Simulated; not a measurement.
# HfO2 (P2_1/c): Hf_i (6-fold void), q = +3, part 2 of 2

One charge state (+3) of a self-interstitial in HfO2 (P2_1/c), run in a cell of 96 host atoms with 1 Hf put in.

Plane-wave PAW DFT, r2SCAN; relaxation and single points of a defect supercell at fixed charge in a uniform background.

So far: Set-up; Relaxing the atoms, r2SCAN.

## (3) Levels and charges at this geometry

Level of this step: plane-wave PAW DFT, r2SCAN; single point of a charged defect supercell on the structure relaxed with r2SCAN; PAW set soft_1.

The relaxed structure is kept and the sampling changed to a 2×2×2 shifted mesh. This run also reports how far each state near the gap is spread, and the spin density at the nuclei.

The sampling is now a 2×2×2 shifted mesh.

qp3_M1.point/input.yaml

```yaml
crystal:
  checkpoint: "../qp3_M1.relax.run"
  host: checkpoint
total_charge: 3
basis:
  ecutwfc: 500
  xc_grid: 2
hamiltonian:
  xc: r2scan
  pseudopotentials: { kind: paw, paw: { folder: soft_1 } }
kpoints:
  mp_grid: { grid: [2, 2, 2], shift: [0.5, 0.5, 0.5] }
magnetization:
  spin_polarized: true
  initial_magnetization: 1
  spin_locking: { lock_magnetization: hard }
scf:
  occupations: { method: fermi_dirac, width: 0.01 }
  max_iter: 80
output:
  forces: true
  eigenvalues: true
  charged_corrections:
    epsilon: [[5.04, 0.0, 0.14], [0.0, 5.07, 0.0], [0.14, 0.0, 4.75]]
    static_epsilon: [[20.65, 0.0, 1.35], [0.0, 18.84, 0.0], [1.35, 0.0, 15.26]]
    defect_position: [0.460359, 0.238119, 0.001468]
  eigenstates: { localisation: true }
  populations: true
  efg: {}
checkpoint:
  read: "../qp3_M1.relax.run"
  write: "../qp3_M1.point.run"
  compress: false
  write_wavefunctions: false
  write_every: 100000
```

Launch:

```
$ dft run input.yaml --threads 5 --pin off --max-ram 37683MiB --backend cuda --events-out ev --progress --plain --runs-dir out
```

Numbers of over 12 decimals in the logs are rounded to 6 here.

Output:

```text
[...]
crystal.checkpoint: the structure is that of <dir>, a `relax` run, at its step 8: its result, under r2scan at a charge of 3 e; 97 atoms read, 0 with a starting moment; crystal.structure_sha256 for this input is
Hf: output.efg is read without spin–orbit coupling, which moves field gradients at and beside such atoms by some per cent and up to a factor of two; PAW files take it under magnetization.noncollinear and magnetization.spin_orbit
[...]
concurrent solve slots: 4 of 5 are kept, ahead of what memory takes: no pass of the eigensolver takes more rounds on 4
[...]
GPU FFT provider: cuFFT
GPU libraries: cuBLAS 13.8.2, cuFFT 12.4.0, cuSOLVER 12.3.4
Crystal: 97 atoms, lattice volume = 1107.655 Å³
Basis set: ecut = 500 eV, 28081 PW (Γ), exchange–correlation on 150×160×160 points (8 copies of the dense FFT grid, shifted against one another)
Bands: 744, of which v1, the nominal top of the filled ones, is band 620 counted from 1 (619 counted from 0)
Symmetry: 1 space group operations
[...]
k-points: 4 of 8 (time reversal used)
[...]
Stability of the state it starts from, as read at its close in the collinear treatment: not read, because the mixer in use, unlike msr1, does not test its closes by its own steps (another_mixer); its run was given moments
Starting moments: Σ|m| = 1 μB on 97 of 97 sites; this step starts from the density that it was given
[...]
GPU buffer pool allocated for 480000 grid points (all kernels)
[...]
SCF iter   5: F=-555847.763950 eV  HF=-555847.763950 eV  |F-HF|=1.75e-9  |Δ(HF+E_count)|=   3.27e-8  Δρ=1.14e-6 (↑1.14e-6 ↓1.14e-6)  dr2=4.09e-8  dr2_τ=6.39e-10  dr2_m=3.09e-10  M=1.000 μB ∫|m|=1.091 μB  ethr=8.07e-12  ⟨swp⟩=4.0  Hψ=16461  notcnv=0
SCF 1 converged in 5 iterations: F = -555847.763950 eV  dr2 = 4.09e-8
[...]
some or all of what a close reads of its open shells is tried by no SCF: some or all of their fillings by name were not asked, since the model of its bands would take too long in so large a cell. [...]
this state was not tested for a lower state beside it, because the mixer in use, unlike msr1, does not test its closes by its own steps (another_mixer; see scf.mixing.algorithm and scf.lower_state_search)
SCF converged after 5 iterations
Magnetization: 1.0000 μB (620.0000 up, 619.0000 down)
Absolute magnetization: 1.1063 μB (∫|ρ↑−ρ↓|, with the PAW one-centre terms)
[...]
Per-site moments (μB) at R_I (Å): [(0.000528735, 0.825485), (0.000367224, 0.840131), (0.129105, 0.826288), [... 94 left out ...]
Free energy (F): -555847.763950 eV
[...]
Internal energy: -555847.763950 eV  (E = F + TS)
E sigma→0 (E₀):  -555847.763950 eV
Fermi energy:    16.465038 (↑ 16.547980, ↓ 14.925970) eV
[...]
--- Forces (eV/Å), atoms counted from 1 ---
  atom   1  Hf     0.01001370     0.00209219    -0.01405209
  atom   2  Hf    -0.00246932    -0.00597052    -0.01446837
  atom   3  Hf     0.01900554    -0.00333483     0.00681868
  [... 3 atoms left out ...]
  atom   7  O     -0.00576245    -0.01280773     0.00020645
  [... 2 atoms left out ...]
  atom  10  O      0.00473467     0.00143418    -0.00060257
  [... 6 atoms left out ...]
  atom  17  O      0.00841648    -0.00394013    -0.00508061
  atom  18  O      0.00616729     0.00460616    -0.00045434
  [... 4 atoms left out ...]
  atom  23  O      0.00634339    -0.00924805    -0.00079255
  [... 33 atoms left out ...]
  atom  57  O     -0.00699892     0.00815003     0.00530655
  [... 3 atoms left out ...]
  atom  61  Hf    -0.01405647     0.00599850     0.00797544
  [... 10 atoms left out ...]
  atom  72  O      0.01085116     0.00574664    -0.00143763
  [... 24 atoms left out ...]
  atom  97  Hf    -0.01093407     0.01079551    -0.01560630
  max |Σ_I F_I| component: 8.91e-4 eV/Å
--- PAW observables at the nuclei: V_zz in 10²¹ V/m², potentials from the cell's mean, atoms counted from 1 ---
  [... 4 lines on atoms farther from the defect left out ...]
  atom   3  Hf V_zz =   -20.352547   η = 0.1455   by run symmetry: allowed
            electrostatic potential = -14185.937347 V   contact ρ = 8672065.042596 e/Å³   contact ρ_s (e/Å³): all electrons +0.376323, valence -0.192356
  [... 6 lines on atoms farther from the defect left out ...]
  atom   7  O  V_zz =    -2.682351   η = 0.5029   by run symmetry: allowed
[...]
atom  10  O  V_zz =    -2.194836   η = 0.9243   by run symmetry: allowed
[...]
atom  17  O  V_zz =    +3.744866   η = 0.4630   by run symmetry: allowed
[...]
atom  18  O  V_zz =    -1.823128   η = 0.7548   by run symmetry: allowed
[...]
atom  23  O  V_zz =    +2.808465   η = 0.8333   by run symmetry: allowed
[...]
atom  57  O  V_zz =    -3.403251   η = 0.4440   by run symmetry: allowed
[...]
atom  61  Hf V_zz =   +16.899009   η = 0.8817   by run symmetry: allowed
[...]
atom  72  O  V_zz =    +3.393944   η = 0.5968   by run symmetry: allowed
[...]
atom  97  Hf V_zz =   +43.460227   η = 0.2446   by run symmetry: allowed
[...]
F Makov-Payne    = n/a  (the rows are of the electrons' constant alone; dft place-levels tells what screens the charge)
[...]
--- Band table (eV; the first three rows and the last of 8) ---
[...]
[... further k-points left out ...]
--- Löwdin populations: 97 sites ---
  site symbol       q [e]    m [muB]
     0     Hf     24.4686     0.0024
     1     Hf     24.4703     0.0016
     2     Hf     24.6953     0.3539
  [... 3 atoms left out ...]
     6      O      6.6795     0.0026
  [... 2 atoms left out ...]
     9      O      6.6695     0.0022
  [... 6 atoms left out ...]
    16      O      6.7134    -0.0087
    17      O      6.7196     0.0004
  [... 4 atoms left out ...]
    22      O      6.6532     0.0169
  [... 33 atoms left out ...]
    56      O      6.6805    -0.0031
  [... 3 atoms left out ...]
    60     Hf     24.5316     0.0088
  [... 10 atoms left out ...]
    71      O      6.6451     0.0185
  [... 24 atoms left out ...]
    96     Hf     24.8656     0.4069
  spilling = 0.002623 (of n_electrons = 1239.000000)
```

The job ended after 43 s (1 × NVIDIA H100 80GB HBM3 with 5 threads of AMD EPYC 7R13 (Zen 3), shared host; peak memory 5.3 GiB; 3.1 min of CPU time).

Under r2SCAN at a 2×2×2 shifted mesh the largest force component on this structure is 0.02 eV/Å.

States next to the filling edge at the first k-point, on the run's own zero (eigenstates.tsv). The participation number counts the atoms that a state is spread over, of 97; bands count from 0.

```
spin  band  energy (eV)  occupation  participation  largest share on  share
down   613       12.511        1.00           44.9               O46   0.05
down   614       12.564        1.00           37.9               O35   0.08
down   615       12.605        1.00           49.3               O36   0.05
down   616       12.645        1.00           34.8               O81   0.07
down   617       12.833        1.00           31.9               O84   0.06
down   618       12.855        1.00           34.2               O93   0.06
down   619       16.990        0.00           11.1              Hf97   0.23
down   620       17.329        0.00           11.8              Hf97   0.22
down   621       17.850        0.00           47.5              Hf61   0.07
down   622       17.914        0.00           60.0               Hf1   0.04
down   623       18.029        0.00           49.0              Hf14   0.06
  up   614       12.561        1.00           37.7               O35   0.08
  up   615       12.603        1.00           49.1               O36   0.05
  up   616       12.642        1.00           35.2               O81   0.07
  up   617       12.830        1.00           30.2               O84   0.07
  up   618       12.851        1.00           34.2               O36   0.05
  up   619       15.938        1.00            6.0              Hf97   0.30
  up   620       17.156        0.00           10.9              Hf97   0.22
  up   621       17.824        0.00           47.2              Hf61   0.07
  up   622       17.880        0.00           53.3               Hf1   0.05
  up   623       17.980        0.00           44.7              Hf14   0.07
  up   624       18.048        0.00           53.9              Hf13   0.05
```

Under r2SCAN at the first k-point of a 2×2×2 shifted mesh, the highest filled state is spin up, spread over 6 of 97 atoms, and the lowest empty one, 1.05 eV above it, is spin down, spread over 11 of 97 atoms.

Valence electrons by atom (Löwdin), nearest atoms first, with the excess over far atoms of the same element, which can also hold differences between inequivalent host sites (the log counts sites from 0):

```
atom  distance from the centre (Å)  electrons  excess
Hf97                          0.39     24.866   0.401
 O57                          1.84      6.681   0.001
 O10                          1.92      6.670  -0.010
 O72                          2.04      6.645  -0.035
 O23                          2.17      6.653  -0.027
  O7                          2.26      6.680   0.000
 Hf3                          2.45     24.695   0.231
 O17                          2.59      6.713   0.034
```

The largest moments in the atoms' spheres: Hf97 0.16, Hf3 0.13, O72 0.02, O23 0.02, O8 0.01, Hf14 0.01 μB.

Contact couplings A = (2/3) μ0 ge μB gN μN ρs / (2S h), for each element's most abundant magnetic isotope:

```
atom  isotope  distance from the centre (Å)  contact spin density (e/Å³)  A (MHz)
Hf97    177Hf                          0.39                       -0.719    -19.3
 Hf3    177Hf                          2.45                        0.376     10.1
Hf14    177Hf                          3.03                       -0.288     -7.7
Hf52    177Hf                          3.06                        0.233      6.3
 Hf2    177Hf                          5.22                        0.168      4.5
 O72      17O                          2.04                       0.0369     -3.3
  O8      17O                          4.26                       0.0338     -3.0
Hf38    177Hf                          3.17                       -0.100     -2.7
 O11      17O                          3.69                       0.0287     -2.6
 O23      17O                          2.17                       0.0285     -2.6
```

From the caveats of place-levels on the r2SCAN run of this state at a 2×2×2 shifted mesh, each cut to its opening words:

- charge +3 (1 μB): it parts from the run that its charge is read beside by 3 carriers, of which the mean alone is read, by the spins about the atoms: that is narrow, but one of [...]
- charge +3 (1 μB): its alignment with the host at atomic sites is doubtful: the mean over the far sites moves by +0.0554 eV from their farther parts to their nearer, more than [...]
- charge +3 (1 μB): flagged: stability check not made

## (4) Summary of results

| Item | Value |
| --- | --- |
| charge | +3 |
| total moment | 1.00 μB, locked in the input |
| energy gained in the first finished relaxation of this state as set up | 14.49 eV, from the start as set up |
| largest displacement from the places given at the start | 0.47 Å |
| neighbours of Hf97 | O 2.03, O 2.04, O 2.09, O 2.11, O 2.15, O 2.32 Å |
| correction by place-levels, image charge and alignment (r2SCAN) | 2.00 eV |
| highest filled state at the first k-point | spin up, spread over 6 of 97 atoms |
| lowest empty state at the first k-point | 1.05 eV above it, spin down, spread over 11 of 97 atoms |
| largest contact hyperfine coupling | -19.3 MHz (177Hf, Hf97) |

At charge +3 the cell relaxes by 14.49 eV from its start (a figure that depends in part on that start) in its first finished relaxation; after the last one (r2SCAN) atoms stand up to 0.47 Å from the places given at the start; at the first k-point the highest filled state is spread over 6 of 97 atoms and the lowest empty one lies 1.05 eV above it. place-levels (r2SCAN) holds charge +3 at 1 μB, and puts (+4/+3) at 2.59 eV and (+3/+2) at 3.27 eV above the valence top, with a gap of 4.60 eV. The energy fell by 14.493 eV from the randomly displaced start; against the sites as typed, Hf3 ends farthest off, by 0.47 Å, once the mean shift is taken out. Against a neutral run at the same places, place-levels reads the difference in charge as narrow (1.68 Å where it is widest against the cell, wide from 1.81 Å); the carrier so read can be that of either run. Keep in mind: r2SCAN makes the gap too small and tends to spread out bound carriers; spin–orbit coupling, which can matter with heavy atoms, is left out.

[Logs are printed without paths, hosts, clocks, repeated set-up lines and the standing remarks that a program may print on its own settings, such as how far it seeks lower states.]

[Hosts, paths, dates, database ids (printed as entryN), source tags and the programs' standing remarks are cut or masked in the printed files.]

[A defect's name tells the site on which it was built; relaxed atoms can leave that site.]

[For some hosts the program warned that the k-mesh of the response run may be too coarse for force constants and the static dielectric constant; such warnings are not shown here.]
